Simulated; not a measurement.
# Bands by layer and vacuum level of monolayer Ta3SBr7, part 2 of 3

How far below the vacuum do the levels of monolayer Ta3SBr7 lie, and where along the normal do they sit?

DFT, PBEsol, plane-wave PAW, default files, scalar-relativistic (the session's first sound run).

So far, gap on the k-mesh (eV): step 3 (relaxing the atoms) 0.946.

### 4. Layer-resolved bands, DOS and potential (continued)

Peaks of A(k,E) at the labelled points: for each region the eleven nearest the zero at most, each over 6 % of that point's highest, and the highest may be left out; weight and spread sum the levels within three half widths or 0.3 eV, so near peaks share levels. Peaks of the spectral function, the first 40 of 131 rows:

```
point  weight on  E (eV)  A (1/eV)  weight near the peak  rms spread of levels (eV)
    K      total   -4.19     6.185                     7                      0.314
    K      total   -3.61     5.595                     6                      0.307
    K      total   -2.77     6.439                     7                      0.292
    K      total   -0.49     2.482                     3                      0.217
    K      total   -0.09     3.381                     3                      0.217
    K      total    0.97     2.046                     1                          0
    K      total    1.85     2.392                     2                      0.217
    K      total    2.29     2.919                     4                      0.366
    K      total    2.79     4.273                     4                      0.251
    K      total    3.79     5.137                     6                      0.283
    K      total    4.19     4.411                     4                        0.2
    K        top   -5.31      2.65                  3.04                      0.312
    K        top   -4.63     2.387                 2.473                       0.29
    K        top   -3.45     1.655                 1.542                      0.306
    K        top   -2.51     1.936                 1.756                      0.235
    K        top   -0.51     0.251                 0.228                      0.221
    K        top   -0.11     0.292                 0.228                      0.221
    K        top    0.97     0.393                 0.203                          0
    K        top    2.73     0.822                 0.712                      0.216
    K        top    3.79      0.96                 0.987                      0.271
    K        top    4.21     0.826                 0.756                      0.214
    K     middle   -4.63     1.244                 1.308                      0.303
    K     middle   -3.61     0.819                 0.879                      0.323
    K     middle   -3.21     0.801                 1.085                      0.354
    K     middle   -2.83     0.924                 0.932                      0.293
    K     middle   -0.09     1.835                 1.568                      0.203
    K     middle    0.97     0.904                 0.439                          0
    K     middle    1.83     1.363                 1.186                      0.217
    K     middle    2.27     1.488                 2.066                      0.373
    K     middle    2.77      1.89                 1.875                      0.261
    K     middle    3.83     2.187                 2.443                      0.273
    K     middle    4.19     1.708                 1.683                      0.193
    K     bottom   -5.27     0.869                  0.92                      0.325
    K     bottom   -4.07     1.876                 2.359                       0.33
    K     bottom   -3.69     1.913                  2.32                      0.333
    K     bottom   -2.73     2.353                 2.538                      0.295
    K     bottom   -0.51     0.556                 0.506                      0.227
    K     bottom   -0.13     0.491                 0.506                      0.227
    K     bottom    0.97     0.254                 0.116                          0
    K     bottom    2.27     0.311                  0.29                      0.337
```

The DOS has structure finer than the step of the table below, so its rows give means over 1 eV, whole bins alone (the curve runs from -18.3 to 4.87 eV). Peaks (eV: height): total -3.9: 14.3, -3.2: 18.8, -2.5: 16.9, 3.6: 15.0; Br 4p -4.6: 9.79, -3.8: 10.2, -3.2: 13.1, -2.4: 12.5; Ta 5d -0.1: 11.4, 2.0: 9.08, 2.8: 5.87, 3.6: 9.28; S 3p -3.9: 1.22, -3.2: 2.60, -2.5: 2.71, 3.8: 1.50; S 3s -12.4: 6.21.

* holds the states left over by the projection beside any projected weight of its own. The DOS by E, zero at the valence-band maximum; means over each step; 7 of 8 lines; values in states/eV/cell:

```
E (eV)  total    Br 4p    Ta 5d     S 3p     S 3s   Ta 6s   Ta 6p*
   -17  0.216  0.00150  0.00173   5.8e-5   9.8e-5  0.0441   5.1e-4
   -16   7.67   0.0699    0.422  0.00181  0.00150   0.508   0.0285
   -15   6.11   0.0395    0.336  0.00977  0.00615   0.122   0.0158
   -14      0        0        0        0        0       0        0
   -13  0.695  0.00521   0.0862  0.00535    0.525  0.0518  0.00865
   -12   1.31  0.00897    0.161   0.0101    0.989  0.0942   0.0162
   -11      0        0        0        0        0       0        0
   -10      0        0        0        0        0       0        0
    -9      0        0        0        0        0       0        0
    -8      0        0        0        0        0       0        0
    -7  0.104   0.0701   0.0128  0.00452   3.1e-4  0.0140   8.6e-4
    -6   5.85     4.03    0.748    0.171   0.0344   0.630   0.0578
    -5   11.6     8.50     2.03    0.418   0.0255   0.242    0.147
    -4   9.68     7.19     1.48    0.692   0.0688  0.0496    0.136
    -3   13.0     9.37     1.49     1.80   0.0561  0.0629    0.183
    -2   7.41     5.98    0.574    0.730  0.00181  0.0202   0.0787
    -1   2.10    0.586     1.20    0.224   0.0232  0.0148   0.0431
     0   4.23    0.503     3.38    0.216  0.00302  0.0292   0.0956
     1   2.00    0.486     1.36   0.0423  0.00440  0.0153   0.0853
     2   4.32    0.599     3.49   0.0210   2.8e-4  0.0171    0.162
     3   7.39     1.14     4.92    0.251  0.00220   0.112    0.697
     4   10.4     1.75     5.83    0.866   0.0581   0.229     1.35
```

Sums over each group's atoms; a table of it gives point samples, which can step over narrow peaks. DOS of the group against E, zero at the valence-band maximum; 7 of 8 lines; values in states/eV:

```
E (eV)  layer 1: Br 4p  layer 3: Br 4p  layer 2: Ta 5d  layer 3: S 3p  layer 3: S 3s  layer 2: Ta 6s  layer 1: Br 4s
   -18               0               0               0              0              0               0               0
   -16          0.0752          0.0158           0.413        0.00196         9.0e-4           0.582            6.58
   -14               0               0               0              0              0               0               0
   -12               0          1.8e-5          5.2e-4         3.4e-5        0.00330          2.8e-4          5.3e-5
   -10               0               0               0              0              0               0               0
    -8               0               0               0              0              0               0               0
    -6            4.32           0.957           0.880          0.213         0.0483           0.934           0.179
    -4            4.76            3.57            1.87          0.834         0.0916          0.0523          0.0370
    -2           0.998            2.31           0.281          0.235        0.00148          0.0112         0.00507
     0           0.368           0.685            7.22          0.409         5.0e-4          0.0620          0.0183
     2           0.451           0.715            7.08         0.0433         3.3e-4          0.0254         0.00612
     4           0.832           0.813            5.16          0.912         0.0698           0.264           0.182
```

Simulated valence spectra by photon energy, shown to 13 eV, since a deeper line would dwarf them at some energies; the 100 % can be that line's tail at the edge; this run's widths, added to any smearing of the DOS itself: Gaussian 0.45 eV, Lorentzian 0.05 eV plus 0.03 an eV of depth. Table of intensity by binding energy, zero at the valence-band maximum; values in % of the maximum within 13 eV:

```
binding energy (eV)  21.2 eV  150 eV  1486.7 eV  2150 eV  8047.8 eV
                 -1    0.958   0.619      0.911    0.941       1.01
                  0     78.1    21.5       63.3     66.7       67.2
                  1     15.2    7.65       13.3     13.8       13.9
                  2     43.5    42.5       44.8     44.8       45.0
                  3     94.5    95.5       94.7     94.6       94.5
                  4     83.9    73.8       82.6     83.1       83.7
                  5     90.1    75.9       89.0     90.0       93.6
                  6     46.2    43.1       47.5     48.2       53.5
                  7     3.71    3.58       3.95     4.01       4.55
                  8     1.05    1.21       1.30     1.35       1.69
                  9    0.556   0.879      0.916    0.964       1.37
                 10    0.354   0.916      0.908    0.973       1.53
                 11    0.247    1.43       1.32     1.43       2.32
                 12        -    8.56       6.96     7.29       10.2
```

Maxima picked by a test of local sharpness, so broad peaks and shoulders can be missing; peaks within 0.45 eV of a curve's cut are left out. Valence peaks, by row:

```
photon energy (eV)  binding energy (eV)  height (% of the maximum within 13 eV)  main shell  its share (%)
              21.2                4.952                                   90.21       Br 4p          69.51
              21.2                3.852                                   86.75       Br 4p          69.55
              21.2                3.202                                     100       Br 4p           71.9
              21.2                2.502                                   89.03       Br 4p          76.99
              21.2               0.1022                                   87.94       Ta 5d          91.76
               150                 15.7                                   79.62       Br 4s          97.29
               150                12.45                                   20.41        S 3s          86.07
               150                4.952                                    76.1       Br 4p          82.56
               150                3.152                                     100       Br 4p          70.63
               150                2.502                                    93.9       Br 4p          71.51
               150               0.1022                                   24.37       Ta 5d          53.71
              1487                15.65                                   75.44       Br 4s          91.86
              1487                12.45                                   16.28        S 3s          69.22
              1487                5.002                                   89.14       Br 4p          72.03
              1487                3.852                                   85.66       Br 4p          73.29
              1487                3.152                                     100       Br 4p          75.35
              1487                2.502                                   89.54       Br 4p          80.01
              1487               0.1022                                    71.3       Ta 5d          88.57
              2150                15.65                                   86.08       Br 4s          92.35
              2150                12.45                                   16.94        S 3s          67.55
              2150                5.002                                   90.14       Br 4p          70.57
              2150                3.852                                   86.17       Br 4p          72.38
              2150                3.152                                     100       Br 4p          74.91
              2150                2.502                                   89.13       Br 4p          79.91
              2150               0.1022                                   75.13       Ta 5d          89.31
              8048                15.65                                   179.3       Br 4s           95.5
              8048                12.45                                    22.9        S 3s          63.23
              8048                5.002                                   93.78       Br 4p           66.9
              8048                3.852                                   86.72       Br 4p          71.41
              8048                3.202                                     100       Br 4p          74.25
              8048                2.502                                   88.25       Br 4p          80.27
              8048               0.1022                                   75.64       Ta 5d          88.76
```

From the valence-band maximum. The planar mean, electrostatic potential by z:

z (Å), planar mean, electrostatic potential (eV) and a bar from the least value:
```
      0.0        5.1 #############################
      0.5        5.3 ##############################
      1.0        5.5 ##############################
      1.5        5.5 ##############################
      2.0        5.5 ##############################
      2.5        5.5 ##############################
      3.0        5.5 ##############################
      3.5        5.5 ##############################
      4.0        5.5 ##############################
      4.5        5.5 ##############################
      5.0        5.5 ##############################
      5.5        5.5 ##############################
      6.0        5.3 ##############################
      6.5        4.5 ############################
      7.0        0.7 #####################
      7.5       -7.7 ######
      8.0       -9.8 ##
      8.5       -6.3 #########
      9.0       -8.8 ####
      9.5       -8.4 #####
     10.0       -4.8 ###########
     10.5       -9.4 ###
     11.0      -11.0 
     11.5       -3.0 ##############
     12.0        3.1 ##########################
     12.5        4.3 ############################
     13.0        4.6 ############################
     13.5        4.6 ############################
     14.0        4.6 ############################
     14.5        4.6 ############################
     15.0        4.6 ############################
     15.5        4.6 ############################
     16.0        4.6 ############################
     16.5        4.6 ############################
     17.0        4.6 ############################
     17.5        4.6 ############################
     18.0        4.9 #############################
```

Shapes are the site's partial DOS without matrix elements, which overweights lines from ligand s bands. The intensity by emission energy less the core level's binding energy, zero at the valence-band maximum; read off at these points; 7 of 11 lines; values in % of the unpolarised maximum:

```
emission energy less the core level's binding energy (eV)  Br K-beta valence  Br K-beta valence, E along x  Br K-beta valence, E along y  Br K-beta valence, E along z  Br L3-N1  Ta L-beta5  S K-beta
                                                    -18.0               1.57                          1.58                          1.58                          1.54      12.7        10.3     0.181
                                                    -17.0               1.92                          1.94                          1.94                          1.86      33.5        13.3     0.241
                                                    -16.0               2.35                          2.39                          2.39                          2.26      87.7        16.4     0.422
                                                    -15.0               2.69                          2.73                          2.73                          2.60      84.8        17.8     0.652
                                                    -14.0               3.05                          3.09                          3.09                          2.97      29.4        17.9     0.444
                                                    -13.0               3.65                          3.70                          3.70                          3.56      11.8        18.0     0.730
                                                    -12.0               4.56                          4.61                          4.61                          4.45      6.34        18.6     0.874
                                                    -11.0               5.93                          5.99                          5.99                          5.79      3.82        19.9     0.677
                                                    -10.0               8.13                          8.24                          8.24                          7.91      2.61        22.9     0.839
                                                     -9.0               11.9                          12.2                          12.2                          11.5      1.97        28.5      1.19
                                                     -8.0               19.3                          19.8                          19.8                          18.3      1.70        38.0      1.93
                                                     -7.0               34.7                          35.8                          35.8                          32.4      2.01        52.5      4.32
                                                     -6.0               61.4                          62.4                          62.4                          59.4      3.81        71.0      14.5
                                                     -5.0               86.6                          85.5                          85.5                          88.7      4.30        87.8      29.2
                                                     -4.0               98.4                          96.9                          96.9                           101      2.76        97.3      54.2
                                                     -3.6               99.9                          98.1                          98.1                           104      2.42        99.0      73.5
                                                     -3.5              100.0                          98.0                          98.0                           104      2.36        99.2      79.9
                                                     -3.3               99.4                          97.1                          97.1                           104      2.25        99.5      93.1
                                                     -3.0               97.0                          94.4                          94.4                           102      2.06        99.7      99.6
                                                     -2.0               73.7                          72.8                          72.8                          75.4      1.21        99.5      46.8
                                                     -1.0               43.3                          43.7                          43.7                          42.6     0.737        99.9      18.0
                                                      0.0               25.1                          24.5                          24.5                          26.1     0.615        92.5      18.6
                                                      1.0               14.9                          14.5                          14.5                          15.8     0.405        72.1      3.44
```

Sums over each group's atoms; left-over states aren't shared out by site. Site centres, by row:

```
  group  element  shell  occupied states  centre of occupied part (eV)  centre up to the window's top (eV)
layer 1       Br     4s            7.401                        -15.33                              -14.44
layer 1       Br     4p            20.69                        -4.135                              -3.365
layer 2       Ta     6s            1.882                        -9.633                              -6.354
layer 2       Ta     5d            11.92                        -3.555                              0.1957
layer 3       Br     4s            5.592                        -14.71                              -13.91
layer 3       Br     4p            15.67                        -3.412                              -2.779
layer 3        S     3s            1.734                         -11.4                              -10.67
layer 3        S     3p             4.28                        -3.143                              -1.625
```

Run time: 70 s on 4 threads of Arm Neoverse V2, shared host (SCF, states at listed k-points, fields at the nuclei and DOS, PBEsol, Ta3SBr7, 11 atoms, k-mesh 6×6×1, cutoff 420 eV).

[end of part 2 of 3]

[Logs are printed without paths, hosts, clocks, repeated set-up lines and the standing remarks that a program may print on its own settings, such as how far it seeks lower states.]

[Hosts, paths, dates, database ids (printed as entryN), source tags and the programs' standing remarks are cut or masked in the printed files.]

[Maps of the electrostatic potential energy from the program leave out the sawtooth potential of an applied field or a dipole correction, so their vacuum need not be flat; work functions include it.]
